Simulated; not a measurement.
# Do the potentials matter for GW? Ge3N4 (I-43d) at Γ

Wanted: the error that frozen cores and pseudisation leave in GW for Ge3N4 (I-43d).

Main program and level: unnamed code; G0W0 on LDA, plane waves, several kinds of atomic data.

## 1. The structure

It takes space group I-43d (No. 220, cubic). The conventional cell has a = 6.865 Å, b = 6.865 Å, c = 6.865 Å, α = 90.00°, β = 90.00°, γ = 90.00°. Ge has 4 N at 1.86 Å nearest. N has 3 Ge at 1.86 Å nearest. Farther neighbours and most contacts between anions are not listed.

Structure file:

```cif
data_structure
_symmetry_space_group_name_H-M 'I-43d'
_symmetry_Int_Tables_number 220
_cell_length_a 6.8652
_cell_length_b 6.8652
_cell_length_c 6.8652
_cell_angle_alpha 90.000
_cell_angle_beta 90.000
_cell_angle_gamma 90.000
_cell_volume 323.56
loop_
_atom_site_label
_atom_site_type_symbol
_atom_site_symmetry_multiplicity
_atom_site_Wyckoff_symbol
_atom_site_fract_x
_atom_site_fract_y
_atom_site_fract_z
_atom_site_occupancy
Ge1 Ge 12 b 0.37500 0.50000 0.75000 1
N1 N 16 c 0.27760 0.27760 0.27760 1
```

The cell and positions come from the Crystallography Open Database and are kept as given unless a step says otherwise. This is not the form that Ge3N4 usually takes at ambient conditions.

## 2. PAW set soft_1 data

G0W0 replaces the xc potential by the self-energy, built once from these orbitals. Only a window of levels is corrected, while the sums run over the empty bands that the input names. This step takes PAW set soft_1 files.

This step: G0W0 on LDA, plane waves, PAW; PAW set soft_1.

input.yaml reads:

```yaml
crystal:
  lattice:
    - [-3.4326, 3.4326, 3.4326]
    - [3.4326, -3.4326, 3.4326]
    - [3.4326, 3.4326, -3.4326]
  atoms:
    - { symbol: Ge, position: [0.25, 0.125, 0.875] }
    - { symbol: Ge, position: [0.875, 0.25, 0.125] }
    - { symbol: Ge, position: [0.75, 0.375, 0.625] }
    - { symbol: Ge, position: [0.625, 0.75, 0.375] }
    - { symbol: Ge, position: [0.125, 0.875, 0.25] }
    - { symbol: Ge, position: [0.375, 0.625, 0.75] }
    - { symbol: "N", position: [0.5552, 0.5552, 0.5552] }
    - { symbol: "N", position: [0.4448, 0.5, 0.0] }
    - { symbol: "N", position: [0.5, 0.0, 0.9448] }
    - { symbol: "N", position: [0.0, 0.4448, 0.5] }
    - { symbol: "N", position: [0.9448, 0.5, 0.0] }
    - { symbol: "N", position: [0.0552, 0.0552, 0.0552] }
    - { symbol: "N", position: [0.0, 0.9448, 0.5] }
    - { symbol: "N", position: [0.5, 0.0, 0.4448] }
kpoints:
  mp_grid: { grid: [2, 2, 2] }
hamiltonian:
  xc: lda
  pseudopotentials: { kind: paw, paw: { folder: soft_1 }, xc_functional: pbe }
scf:
  occupations: { method: fixed }
gw:
  n_empty_bands: 674
  ecut_chi: 150.0
  qp_bands: [v6, c3]
  qp_kpoints: [[0, 0, 0]]
  screening: { model: contour_deformation }
```

Command:

```
> dft run input.yaml --threads 4 --pin off --max-ram 138240MiB --backend cuda --events-out ev --progress --plain --runs-dir out --devices 1 --max-vram 26GiB
```

Numbers of over 12 decimals in the logs are rounded to 6 here.

Output:

```text
GPUs: using 1 of 1 available (devices: 1).
Engine: dft, x86_64-unknown-linux-gnu
Pseudopotentials: kind: paw
Pseudopotential: Ge, paw, valence charge 14, recommended cutoff 420 eV (normal), soft_1/Ge.paw
Pseudopotential: N, paw, valence charge 5, recommended cutoff 420 eV (normal), soft_1/N.paw
Functional definition: SPW92
  exchange = slater_x
  correlation = pw_c
device memory: the entry about to start is reckoned to put 3.7 GiB on a device that reports 71.3 GiB free (of which the cap on the GPU budget leaves the run 26.0 GiB)
GPU FFT provider: cuFFT
GPU libraries: cuBLAS 13.8.2, cuFFT 12.4.0, cuSOLVER 12.3.4
Crystal: 14 atoms, lattice volume = 161.782 Å³
Basis set: ecut = 420 eV, 3103 PW (Γ)
Bands: 76, of which v1, the nominal top of the filled ones, is band 62 counted from 1 (61 counted from 0)
Symmetry: 24 space group operations
Space group: I-43d (ITA 220), of the structure as read, at distance tolerance 5.4e-5 Å
k-points: 3 of 8
Non-local potential: Ge, projectors of the file, l = 0: 2, l = 1: 2, l = 2: 3, l = 3: 1
Non-local potential: N, projectors of the file, l = 0: 2, l = 1: 2, l = 2: 1
PAW form: soft (Blöchl's): semilocal exchange-correlation on the pseudo side does not see the compensation charge
PAW frozen core: Ge, regenerated for the run's functional, and the local potential with it (the file was generated under x = pbe(κ = 0.804, μ = 0.219515), c = pbe(β = 0.066725))
PAW frozen core: N, regenerated for the run's functional, and the local potential with it (the file was generated under x = pbe(κ = 0.804, μ = 0.219515), c = pbe(β = 0.066725))
PAW one-centre angular grid: Ge, 590 points (default); XC on 64 Gauss nodes
PAW one-centre angular grid: N, 110 points (default); XC on 64 Gauss nodes
Initial density: superposition of atomic densities (chi_scale 0.1, normalization cell, long waves kept (reshape's long-wave potential 0.00 eV rms))
Initial wavefunctions: pseudopotential atomic-orbital guess
GPU buffer pool allocated for 64000 grid points (all kernels)
GPU transforms: local potential and band sums: pruned to the plane-wave sphere, on 40×40×40
Functional: x = slater, c = lda
SCF iter   1: F=—  HF=-28293.115886 eV  |F-HF|=—  |Δ(HF+E_count)|=         —  Δρ=1.17e-1  dr2=2.09e1  ethr=3.10e-3  ⟨swp⟩=5.0  Hψ=756  notcnv=0  defer=30
preconditioner: auto → Resta (q_TF=auto, 2.610 Å⁻¹)  ε∞=3.3  [insulator: Δε(μ)=2.530 eV  Ē_g=21.417 eV  n_scr=54 (ndim 8)  ℏωp=32.5 eV  f_vac=0.000  ε∞_Penn≈3.3]
SCF iter   2: F=—  HF=-28287.175996 eV  |F-HF|=—  |Δ(HF+E_count)|=    5.94e0  Δρ=4.37e-2  dr2=1.55e0  ethr=3.10e-3  ⟨swp⟩=3.0  Hψ=390  notcnv=0  defer=30
SCF iter   3: F=—  HF=-28286.806544 eV  |F-HF|=—  |Δ(HF+E_count)|=   3.69e-1  Δρ=1.98e-2  dr2=3.91e-1  ethr=1.25e-3  ⟨swp⟩=2.0  Hψ=238  notcnv=0  defer=30
SCF iter   4: F=—  HF=-28286.699105 eV  |F-HF|=—  |Δ(HF+E_count)|=   1.07e-1  Δρ=2.46e-3  dr2=9.73e-3  ethr=3.15e-4  ⟨swp⟩=3.0  Hψ=407  notcnv=0  defer=30
SCF iter   5: F=—  HF=-28286.688556 eV  |F-HF|=—  |Δ(HF+E_count)|=   1.05e-2  Δρ=1.46e-3  dr2=2.17e-3  ethr=7.84e-6  ⟨swp⟩=2.7  Hψ=415  notcnv=0  defer=30
SCF iter   6: F=—  HF=-28286.689411 eV  |F-HF|=—  |Δ(HF+E_count)|=   8.55e-4  Δρ=1.34e-4  dr2=2.71e-5  ethr=1.75e-6  ⟨swp⟩=3.0  Hψ=404  notcnv=0  defer=30
SCF iter   7: F=—  HF=-28286.689415 eV  |F-HF|=—  |Δ(HF+E_count)|=   3.84e-6  Δρ=2.79e-5  dr2=8.73e-7  ethr=2.18e-8  ⟨swp⟩=2.0  Hψ=406  notcnv=0  defer=19
SCF iter   8: F=-28286.689416 eV  HF=-28286.689416 eV  |F-HF|=2.11e-8  |Δ(HF+E_count)|=   6.07e-7  Δρ=5.18e-6  dr2=3.73e-8  ethr=8.06e-11  ⟨swp⟩=10.7  Hψ=876  notcnv=0
SCF 1 converged in 8 iterations: F = -28286.689416 eV  dr2 = 3.73e-8
[...]
device memory: the entry about to start is reckoned to put 4.6 GiB (of the 4.7 GiB reckoned in all, the device holds 0.1 GiB already) on a device that reports 69.8 GiB free (of which the cap on the GPU budget leaves the run 25.9 GiB)
NSCF: frozen V_eff on 3 k-points
[...]
device memory: the entry about to start is reckoned to put 6.1 GiB on a device that reports 69.8 GiB free (of which the cap on the GPU budget leaves the run 26.0 GiB)
NSCF: frozen V_eff on 3 k-points
G₀W₀ screening: q 1/3
[... further progress lines ...]
device memory: the entry about to start is reckoned to put 1.1 GiB on a device that reports 65.2 GiB free (of which the cap on the GPU budget leaves the run 26.0 GiB)
NSCF: frozen V_eff on 1 k-points
SCF converged after 8 iterations
Free energy (F): -28286.689416 eV
Harris-Foulkes:  -28286.689416 eV  (|F-HF|=2.11e-8)
Internal energy: -28286.689416 eV  (E = F + TS)
E sigma→0 (E₀):  -28286.689416 eV
Fermi energy:    9.657491 eV
--- Per-component energies (eV) ---
  E_band       = -720.138531
  E_kinetic    = 1586.608134
  E_local      = -13711.557118  (includes V_loc(G=0)·N_el)
  E_nonlocal   = 1651.517654
  E_hartree    = 6373.116008
  E_xc         = -888.341604
  E_vxc        = -981.230946  (∫ρ·V_xc dr)
  E_paw        = -12599.191923  (= ΣΔE_a)
  E_vpaw       = -2011.716522  (= ΣTr[D̂ρ^β])
  E_aug_tail   = 0.006929  (compensation charges beyond the density's cutoff)
  E_ewald      = -10710.937807
  E_core_change = 12.090311  (= ΣΔE_core)
  E_smearing   = -0.000000  (= −TS)
  E_closure    = 0.000000  (closes the sum)
  Σ components = -28286.689416   (vs F -28286.689416, Δ=0.00e0)
--- Band table (eV) ---
  k-point 0: bands = [... 58 lower, 9.5856, 9.5856, 9.5856, 9.6278, 11.2692, 12.5418, 12.5418, 12.5418, ... 10 higher]
  k-point 1: bands = [... 58 lower, 8.6368, 8.6368, 9.6575, 9.6575, 13.3001, 13.3001, 13.9606, 13.9606, ... 10 higher]
  k-point 2: bands = [... 58 lower, 8.1450, 8.1450, 8.5021, 8.5021, 14.6268, 14.6268, 14.6268, 14.6268, ... 10 higher]
--- G₀W₀: contour deformation, 7 samples at zero and on the imaginary axis and 1 off it, 8 q-points, 674 empty bands' worth ---
  eigenvalues of the whole cell's RPA ε∞ on this k-mesh (on a slab, of 1 + 4πα/V) = 7.6852, 7.6852, 7.6852; static W/v taken at q = 0 is 0.130121
  bands read: the sum over 736 bands ends inside a degenerate multiplet in 2 slots, whose members it reads at an even weight; the widest, k=2: bands 733 to 738 (counted from 1) at 4/6 each
    ik  band        ε_KS         Σx   Σc(E_QP)       V_xc       Z   E_QP_lin       E_QP  E_QP is
     0    57      8.0181   -21.3970     3.6770   -17.2017  0.7336     7.4902     7.4999  root
     0    58      8.0181   -21.3970     3.6770   -17.2017  0.7336     7.4902     7.4999  root
     0    59      9.5856   -22.3509     3.4918   -18.4423  0.7403     9.1638     9.1687  root
     0    60      9.5856   -22.3509     3.4918   -18.4423  0.7403     9.1638     9.1687  root
     0    61      9.5856   -22.3509     3.4918   -18.4423  0.7403     9.1638     9.1687  root
     0    62      9.6278   -22.3646     3.7635   -18.1404  0.7373     9.1608     9.1671  root
     0    63     11.2692   -12.9901    -4.4045   -18.1893  0.7737    12.0838    12.0639  root
     0    64     12.5418   -11.0120    -4.5552   -16.3748  0.7822    13.3711    13.3494  root
     0    65     12.5418   -11.0120    -4.5552   -16.3748  0.7822    13.3711    13.3494  root
```

Elapsed: 9.2 s, on 1 × NVIDIA H100 80GB HBM3 (shared by 3 runs) with 4 threads of AMD EPYC 7R13 (Zen 3), shared host; peak memory 1.4 GiB; 8.6 s of CPU time.

Numbers from this step:

| Quantity | Value |
| --- | --- |
| bands summed | 736 |
| RPA ε∞ on this mesh (eigenvalues) | 7.685, 7.685, 7.685 |
| plane waves in the screening matrix | 675 |
| q-points in the mesh | 8 |
| least direct G0W0 gap on the computed points | 2.895 eV |

## 3. Hard PAW data

This step: G0W0 on LDA, plane waves, PAW.

input.yaml, as its differences from that of step 2:

```diff
@@ -24,3 +24,3 @@
   xc: lda
-  pseudopotentials: { kind: paw, paw: { folder: soft_1 }, xc_functional: pbe }
+  pseudopotentials: { kind: paw, source: dft }
 scf:
```

Output:

```text
GPUs: using 1 of 1 available (devices: 1).
[...]
GPU FFT provider: cuFFT
GPU libraries: cuBLAS 13.8.2, cuFFT 12.4.0, cuSOLVER 12.3.4
Crystal: 14 atoms, lattice volume = 161.782 Å³
Basis set: ecut = 870 eV, 9453 PW (Γ)
Bands: 76, of which v1, the nominal top of the filled ones, is band 62 counted from 1 (61 counted from 0)
[... 1 set-up line left out ...]
[...]
k-points: 3 of 8
[...]
GPU buffer pool allocated for 216000 grid points (all kernels)
[...]
SCF iter   1: F=—  HF=-28312.844421 eV  |F-HF|=—  |Δ(HF+E_count)|=         —  Δρ=1.10e-1  dr2=1.96e1  ethr=3.10e-3  ⟨swp⟩=5.3  Hψ=891  notcnv=0  defer=32
[...]
SCF iter   8: F=-28307.410971 eV  HF=-28307.410971 eV  |F-HF|=6.67e-8  |Δ(HF+E_count)|=   5.77e-8  Δρ=8.20e-6  dr2=6.36e-8  ethr=8.06e-11  ⟨swp⟩=16.3  Hψ=1439  notcnv=0
SCF 1 converged in 8 iterations: F = -28307.410971 eV  dr2 = 6.36e-8
[...]
NSCF: frozen V_eff on 3 k-points
[...]
G₀W₀ screening: q 1/3
[... further progress lines ...]
[...]
SCF converged after 8 iterations
Free energy (F): -28307.410971 eV
[...]
Internal energy: -28307.410971 eV  (E = F + TS)
E sigma→0 (E₀):  -28307.410971 eV
Fermi energy:    10.839913 eV
[...]
--- Band table (eV) ---
  k-point 0: bands = [... 58 lower, 10.7676, 10.7676, 10.7676, 10.8108, 12.4581, 13.7258, 13.7258, 13.7258, ... 10 higher]
  k-point 1: bands = [... 58 lower, 9.8191, 9.8191, 10.8399, 10.8399, 14.4868, 14.4868, 15.1437, 15.1437, ... 10 higher]
  k-point 2: bands = [... 58 lower, 9.3272, 9.3272, 9.6853, 9.6853, 15.8097, 15.8097, 15.8097, 15.8097, ... 10 higher]
[...]
0    57      9.2001   -21.4036     3.6615   -17.2111  0.7337     8.6591     8.6692  root
     0    58      9.2001   -21.4036     3.6615   -17.2111  0.7337     8.6591     8.6692  root
     0    59     10.7676   -22.3566     3.4739   -18.4483  0.7404    10.3279    10.3333  root
     0    60     10.7676   -22.3566     3.4739   -18.4483  0.7404    10.3279    10.3333  root
     0    61     10.7676   -22.3566     3.4739   -18.4483  0.7404    10.3279    10.3333  root
     0    62     10.8108   -22.3678     3.7461   -18.1436  0.7374    10.3260    10.3328  root
     0    63     12.4581   -12.9751    -4.3913   -18.1815  0.7740    13.2942    13.2732  root
     0    64     13.7258   -11.0147    -4.5468   -16.3806  0.7825    14.5671    14.5448  root
     0    65     13.7258   -11.0147    -4.5468   -16.3806  0.7825    14.5671    14.5448  root
```

It took 7.6 s on 1 × NVIDIA H100 80GB HBM3 (shared by 3 runs) with 4 threads; peak memory 1.8 GiB; 12 s of CPU time.

This step gave:

| Property | Result |
| --- | --- |
| bands summed | 736 |
| RPA ε∞ on this mesh (eigenvalues) | 7.661, 7.661, 7.661 |
| plane waves in the screening matrix | 675 |
| q-points in the mesh | 8 |
| least direct G0W0 gap on the computed points | 2.940 eV |

## 4. Norm-conserving data

This step: G0W0 on LDA, plane waves, norm-conserving pseudopotentials.

input.yaml, as its differences from that of step 3:

```diff
@@ -24,3 +24,3 @@
   xc: lda
-  pseudopotentials: { kind: paw, source: dft }
+  pseudopotentials: { kind: nc }
 scf:
```

Output:

```text
GPUs: using 1 of 1 available (devices: 1).
[...]
GPU FFT provider: cuFFT
GPU libraries: cuBLAS 13.8.2, cuFFT 12.4.0, cuSOLVER 12.3.4
Crystal: 14 atoms, lattice volume = 161.782 Å³
Basis set: ecut = 1142.878222 eV, 14243 PW (Γ)
Bands: 76, of which v1, the nominal top of the filled ones, is band 62 counted from 1 (61 counted from 0)
[... 1 set-up line left out ...]
[...]
k-points: 3 of 8
[...]
0    60     10.4394   -22.3813     3.4971   -18.4606  0.7413    10.0108    10.0158  root
     0    61     10.4394   -22.3813     3.4971   -18.4606  0.7413    10.0108    10.0158  root
     0    62     10.4864   -22.3955     3.7666   -18.1621  0.7383    10.0134    10.0196  root
     0    63     12.1500   -13.0589    -4.3680   -18.2807  0.7748    13.0268    13.0038  root
     0    64     13.4153   -11.0638    -4.5242   -16.4438  0.7834    14.2952    14.2711  root
     0    65     13.4153   -11.0638    -4.5242   -16.4438  0.7834    14.2952    14.2711  root
[key lines of the parts left out:]
SCF converged after 8 iterations
Free energy (F): -16826.831448 eV
Fermi energy:    10.512947 eV
```

It took 7.9 s on 1 × NVIDIA H100 80GB HBM3 (shared by 3 runs) with 4 threads; peak memory 2.1 GiB.

This step gave:

- bands summed: 736
- RPA ε∞ on this mesh (eigenvalues): 7.521, 7.521, 7.521
- plane waves in the screening matrix: 675
- least direct G0W0 gap on the computed points: 2.984 eV

## 5. All-electron data

This step: G0W0 on LDA, plane waves, all-electron datasets made for the crystal.

input.yaml, as its differences from that of step 4:

```diff
@@ -24,3 +24,3 @@
   xc: lda
-  pseudopotentials: { kind: nc }
+  pseudopotentials: { kind: all_electron }
 scf:
```

Output:

```text
GPUs: using 1 of 1 available (devices: 1).
[...]
GPU FFT provider: cuFFT
GPU libraries: cuBLAS 13.8.2, cuFFT 12.4.0, cuSOLVER 12.3.4
Crystal: 14 atoms, lattice volume = 161.782 Å³
Basis set: ecut = 2805 eV, 54629 PW (Γ)
Bands: 149, of which v1, the nominal top of the filled ones, is band 124 counted from 1 (123 counted from 0)
[... 1 set-up line left out ...]
[...]
k-points: 3 of 8
[...]
0   122     12.3903   -22.3600     3.4762   -18.4530  0.7406    11.9542    11.9595  root
     0   123     12.3903   -22.3600     3.4762   -18.4530  0.7406    11.9542    11.9595  root
     0   124     12.4333   -22.3728     3.7475   -18.1494  0.7376    11.9508    11.9575  root
     0   125     14.0796   -13.0146    -4.3921   -18.2264  0.7742    14.9206    14.8992  root
     0   126     15.3468   -11.0380    -4.5438   -16.4099  0.7826    16.1979    16.1749  root
     0   127     15.3468   -11.0380    -4.5438   -16.4099  0.7826    16.1979    16.1749  root
[key lines of the parts left out:]
SCF converged after 8 iterations
Free energy (F): -354064.630955 eV
Fermi energy:    12.462527 eV
```

Run time: 27 s. Hardware: 1 × NVIDIA H100 80GB HBM3 (shared by 3 runs) with 4 threads; peak memory 6.1 GiB; 46 s of CPU time.

This step gave:

- bands summed: 798
- RPA ε∞ on this mesh (eigenvalues): 7.671, 7.671, 7.671
- plane waves in the screening matrix: 675
- least direct G0W0 gap on the computed points: 2.940 eV

## 6. The levels at Γ

LDA levels at Γ, in eV from the top filled level at Γ, which need not be the valence top:

| band | PAW set soft_1 | hard PAW | norm-conserving | all-electron |
| --- | --- | --- | --- | --- |
| v6 | -1.610 | -1.611 | -1.613 | -1.610 |
| v5 | -1.610 | -1.611 | -1.613 | -1.610 |
| v4 | -0.042 | -0.043 | -0.047 | -0.043 |
| v3 | -0.042 | -0.043 | -0.047 | -0.043 |
| v2 | -0.042 | -0.043 | -0.047 | -0.043 |
| v1 | 0.000 | 0.000 | 0.000 | 0.000 |
| c1 | 1.641 | 1.647 | 1.664 | 1.646 |
| c2 | 2.914 | 2.915 | 2.929 | 2.914 |
| c3 | 2.914 | 2.915 | 2.929 | 2.914 |

G0W0 levels at Γ, in eV from the top filled level at Γ, which need not be the valence top:

| band | PAW set soft_1 | hard PAW | norm-conserving | all-electron |
| --- | --- | --- | --- | --- |
| v6 | -1.667 | -1.664 | -1.669 | -1.662 |
| v5 | -1.667 | -1.664 | -1.669 | -1.662 |
| v4 | 0.002 | 0.000 | -0.004 | 0.002 |
| v3 | 0.002 | 0.000 | -0.004 | 0.002 |
| v2 | 0.002 | 0.000 | -0.004 | 0.002 |
| v1 | 0.000 | 0.000 | 0.000 | 0.000 |
| c1 | 2.897 | 2.940 | 2.984 | 2.942 |
| c2 | 4.182 | 4.212 | 4.252 | 4.217 |
| c3 | 4.182 | 4.212 | 4.252 | 4.217 |

Times are wall times on 1 × NVIDIA H100 80GB HBM3 (shared by 3 runs) with 4 threads of AMD EPYC 7R13 (Zen 3), shared host, good to a factor of about two.

| data | cutoff (eV) | plane waves | electrons | time | host memory (GiB) |
| --- | --- | --- | --- | --- | --- |
| PAW set soft_1 | 420 | 3103 | 124.0 | 9.2 s | 1.4 |
| hard PAW | 870 | 9453 | 124.0 | 7.6 s | 1.8 |
| norm-conserving | 1143 | 14243 | 124.0 | 7.9 s | 2.1 |
| all-electron | 2805 | 54629 | 248.0 | 27 s | 6.1 |

## 7. Outcome

| Item | Value |
| --- | --- |
| PAW set soft_1 | direct gap at Γ 2.90 eV (start 1.64 eV) |
| hard PAW | direct gap at Γ 2.94 eV (start 1.65 eV) |
| norm-conserving | direct gap at Γ 2.98 eV (start 1.66 eV) |
| all-electron | direct gap at Γ 2.94 eV (start 1.65 eV) |
| settings | 2×2×2 mesh, 674 empty bands, screening to 150 eV |

Against the all-electron run, the direct G0W0 gap at Γ differs by −0.04 eV (PAW set soft_1), −0.001 eV (hard PAW) and +0.04 eV (norm-conserving), and the starting gap by −0.005, +0.001 and +0.02 eV. The largest difference in any level is −0.04 eV, for c1 on PAW set soft_1 data. All runs share mesh, empty bands and screening cutoff, which are modest; harder data converge more slowly in bands, so part of the differences is basis error. The many-body steps are scalar-relativistic: spin-orbit coupling is not in them.

[Paths, hosts, dates, memory and timing lines, banners, echoed tables and standing remarks are left out of the program output.]

[Logs are printed without paths, hosts, clocks, repeated set-up lines and the standing remarks that a program may print on its own settings, such as how far it seeks lower states.]

[Runs of the session that timed out or met a known fault of the program may be left out.]

[Cells called generated may have been cut or substituted from an entry of the Crystallography Open Database or the Materials Project.]

[Hosts, paths, dates, database ids (printed as entryN), source tags and the programs' standing remarks are cut or masked in the printed files.]
